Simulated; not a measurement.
# hypothetical GdMnC2: parallel and opposed starts, part 2 of 2

A self-consistent run ends on one state, which hangs on the start. Several orders of hypothetical GdMnC2 are therefore started and their energies compared.

Plane-wave spin-polarised DFT; first run at PBE with U = 6 eV on Gd f; each input names its own settings.

So far, largest site moment (μB): step 4 (start 1: ferro ++) 6.94; step 5 (ferrimagnetic, start moments [7.0, -3.5, 0.0, 0.0] μB, initial …) 7.01.

In doubt: couplings from runs with rigid moments are approximate, which bears on exchange couplings and what follows from them.

## Step 6: Run 3 (antiferro q=(0,0,1/2) +−+−)

Level of this step: PBE with U = 6 eV on Gd f; plane-wave spin-polarised DFT, collinear, default PAW files, self-consistent single point.

Wavevectors q are in fractions of the reciprocal vectors of the first cell as typed.

The cell is doubled to 8 atoms to hold this order.

File input.yaml:

```yaml
crystal:
  lattice:
    - [3.71926279, 0.0, 0.0]
    - [0.0, 2.30980374, 3.022937]
    - [0.0, -4.61960748, 6.045874]
  atoms:
    - { symbol: Gd, position: [0.0, 0.01072538, 0.00536269], spin: 7.0 }
    - { symbol: Gd, position: [0.0, 0.01072538, 0.50536269], spin: -7.0 }
    - { symbol: Mn, position: [0.5, 0.61017603, 0.305088015], spin: 3.5 }
    - { symbol: Mn, position: [0.5, 0.61017603, 0.805088015], spin: -3.5 }
    - { symbol: C, position: [0.5, 0.45092114, 0.07158872] }
    - { symbol: C, position: [0.5, 0.45092114, 0.57158872] }
    - { symbol: C, position: [0.5, 0.14317744, 0.22546057] }
    - { symbol: C, position: [0.5, 0.14317744, 0.72546057] }
magnetization:
  spin_polarized: true
kpoints:
  mp_grid: { grid: [10, 10, 5] }
hamiltonian:
  xc: pbe
  hubbard:
    sites: [{ species: Gd, l: f, u_eff: 6.0 }]
    projectors: ortho-atomic
scf:
  occupations: { method: fermi_dirac, width: 0.1 }
  lower_state_search: "off"
checkpoint:
  write: ground.run
  compress: false
  write_wavefunctions: false
  write_every: 100000
```

Command:

```console
dft run input.yaml --threads 2 --pin off --max-ram 5120MiB --backend cpu --events-out ev --progress --plain --runs-dir out
```

Numbers of over 12 decimals in the logs are rounded to 6 here.

The program printed:

```text
[...]
Crystal: 8 atoms, lattice volume = 103.877 Å³
Basis set: ecut = 420 eV, 2035 PW (Γ)
Bands: 62, of which v1, the nominal top of the filled ones, is band 41 counted from 1 (40 counted from 0)
Symmetry: 2 space group operations
[...]
k-points: 156 of 500 (time reversal used)
[...]
Starting moments: Σ|m| = 21 μB on 4 of 8 sites
[...]
Per-site moments (μB) at R_I (Å): [(6.981092, 1.088260), (-6.981092, 1.088260), (1.641481, 0.807616), (-1.641481, 0.807616), (-0.00379462, 0.586433), (0.00379462, 0.586433), (-0.023714, 0.586433), (0.023714, 0.586433)]
Free energy (F): -27467.177654 eV
[...]
Internal energy: -27467.059806 eV  (E = F + TS)
E sigma→0 (E₀):  -27467.118730 eV
Entropy (-TS):   -0.117848 eV (-14.731 meV/atom)
Fermi energy:    14.792187 eV
[...]
Occupation matrices written to <dir>
[key lines of the parts left out:]
SCF converged after 17 iterations
Magnetization: 0.0000 μB (41.0000 up, 41.0000 down)
```

Elapsed: 2 min, on 2 threads of Arm Neoverse V1, shared host; peak memory 1.6 GiB.

Site moment by atom:

```tsv
atom	site moment (μB)
Gd1	6.98
Gd2	-6.98
Mn3	1.64
Mn4	-1.64
C5	0.00
C6	0.00
C7	-0.02
C8	0.02
```

The run ends antiferromagnetic, with moments up to 6.98 μB, 0.0871 meV an atom below the first run in free energy.

## Step 7: Start 4: antiferro q=(1/2,0,0) +−+−

A self-consistent run from these starting moments shows which magnetic state they lead to.

The cell is doubled to 8 atoms to hold this order.

This run holds the same structure in another cell (a 3.719 → 7.439 Å, c 7.609 → 3.804 Å).

input.yaml, the sections that differ from step 6:

```yaml
crystal:
  lattice:
    - [7.43852558, 0.0, 0.0]
    - [0.0, 2.30980374, 3.022937]
    - [0.0, -2.30980374, 3.022937]
  atoms:
    - { symbol: Gd, position: [0.0, 0.01072538, 0.01072538], spin: 7.0 }
    - { symbol: Gd, position: [0.5, 0.01072538, 0.01072538], spin: -7.0 }
    - { symbol: Mn, position: [0.25, 0.61017603, 0.61017603], spin: 3.5 }
    - { symbol: Mn, position: [0.75, 0.61017603, 0.61017603], spin: -3.5 }
    - { symbol: C, position: [0.25, 0.45092114, 0.14317744] }
    - { symbol: C, position: [0.75, 0.45092114, 0.14317744] }
    - { symbol: C, position: [0.25, 0.14317744, 0.45092114] }
    - { symbol: C, position: [0.75, 0.14317744, 0.45092114] }
kpoints:
  mp_grid: { grid: [5, 10, 10] }
# magnetization, hamiltonian, scf, checkpoint: as in step 6
```

The program printed:

```text
[...]
Crystal: 8 atoms, lattice volume = 103.877 Å³
Basis set: ecut = 420 eV, 2037 PW (Γ)
Bands: 62, of which v1, the nominal top of the filled ones, is band 41 counted from 1 (40 counted from 0)
Symmetry: 2 space group operations
[...]
k-points: 141 of 500 (time reversal used)
[...]
Starting moments: Σ|m| = 21 μB on 4 of 8 sites
[...]
Per-site moments (μB) at R_I (Å): [(6.976044, 1.088260), (-6.976044, 1.088260), (1.782406, 0.807616), (-1.782406, 0.807616), (-0.029547, 0.586433), (0.029547, 0.586433), (-0.029547, 0.586433), (0.029547, 0.586433)]
Free energy (F): -27467.103705 eV
[...]
Internal energy: -27466.962287 eV  (E = F + TS)
E sigma→0 (E₀):  -27467.032996 eV
Entropy (-TS):   -0.141418 eV (-17.677 meV/atom)
Fermi energy:    14.885041 eV
[...]
Occupation matrices written to <dir>
[key lines of the parts left out:]
SCF converged after 17 iterations
Magnetization: 0.0000 μB (41.0000 up, 41.0000 down)
```

The job ended after 1.9 min (2 threads; peak memory 1.5 GiB).

The run ends antiferromagnetic, with moments up to 6.98 μB, 9.16 meV an atom above the first run in free energy.

## Step 8: Ranking

Lowest of the starts tried; no proof of the ground state. Ranking, by row:

```tsv
typed order	final state	order kept	energy over the lowest (meV an atom)	energy (meV a magnetic atom)	largest moment (μB)	net moment (μB a cell)	atoms
ferri +-	ferrimagnetic	yes	0	0	7.007	5.061	4
antiferro q=(0,0,1/2) +-+-	antiferromagnetic	yes	17.71	35.42	6.981	0	8
ferro ++	ferromagnetic	yes	17.8	35.6	6.942	9.012	4
antiferro q=(1/2,0,0) +-+-	antiferromagnetic	yes	26.95	53.91	6.976	0	8
```

## Step 9: Against a Heisenberg model

Couplings from a run on the lowest state (rigid moments), for some of the shells:

```tsv
pair	distance (Å)	mean J (meV)	range within the shell (meV)
Gd–Mn	3.03	-3.50	0
Gd–Mn	3.05	-4.68	0
Gd–Gd	3.72	0.187	0
Mn–Mn	3.72	17.1	0
Gd–Gd	3.80	-0.0124	0
Mn–Mn	3.80	0.0514	0
Gd–Mn	4.07	1.01	0
Gd–Gd	4.62	-0.107	0
Mn–Mn	4.62	13.1	0
Mn–Mn	6.05	2.00	0
```

With E = −Σ J e·e over ordered pairs, summed pair by pair out to 10.64 Å, the orders cost (meV a magnetic atom):

```tsv
typed order	self-consistent	from the couplings
ferri +-	0.0	0.0
antiferro q=(0,0,1/2) +-+-	35.4	41.9
ferro ++	35.6	49.3
antiferro q=(1/2,0,0) +-+-	53.9	53.7
```

## Step 10: Results

```
lowest state found                : ferrimagnetic (typed ferri +−)
largest site moment in that state : 7.01 μB
net moment a cell in that state   : 5.06 μB
next state                        : antiferromagnetic, 35.4 meV a magnetic atom higher
```

What this shows: Of the runs that finished, the ferrimagnetic state from the start «ferri +−» lies lowest, with moments up to 7.01 μB, 35 meV a magnetic atom below the next, an antiferromagnetic state. A coupling run on the lowest state with moments reads a negative rotation (-10 meV a cell at q = (0.00, 0.25, 0.25) of its cell, a point of a coarse mesh), so another order, collinear or not, may lie lower; for orders in the ranking the self-consistent energies outweigh this reading. The couplings rank the orders as the self-consistent runs do; the largest miss is 13.7 meV, on an order at 35.6 meV. Over both relaxations the volume changed by +2.2 %. The shortest Mn–Mn distance went from 3.64 to 3.72 Å.

To bear in mind: Only free energies at a smearing of 0.1 eV are compared; with states at the Fermi level the differences shift at zero width. Only the starts of this study were tried; further patterns, canted and longer-period orders are not in the ranking. The program's own search for lower states was off in the run that this rests on. The 4f shell is half filled, so it carries no orbital moment to first order.

[Logs and program files are shortened in this print: banners, set-up blocks, solver, clock and traceback lines can be left out without a mark of their own.]

[Logs are printed without paths, hosts, clocks, repeated set-up lines and the standing remarks that a program may print on its own settings, such as how far it seeks lower states.]

[Hosts, paths, dates, database ids (printed as entryN), source tags and the programs' standing remarks are cut or masked in the printed files.]

[Where a cell is said to come from a database of computed structures, the database is the Materials Project.]
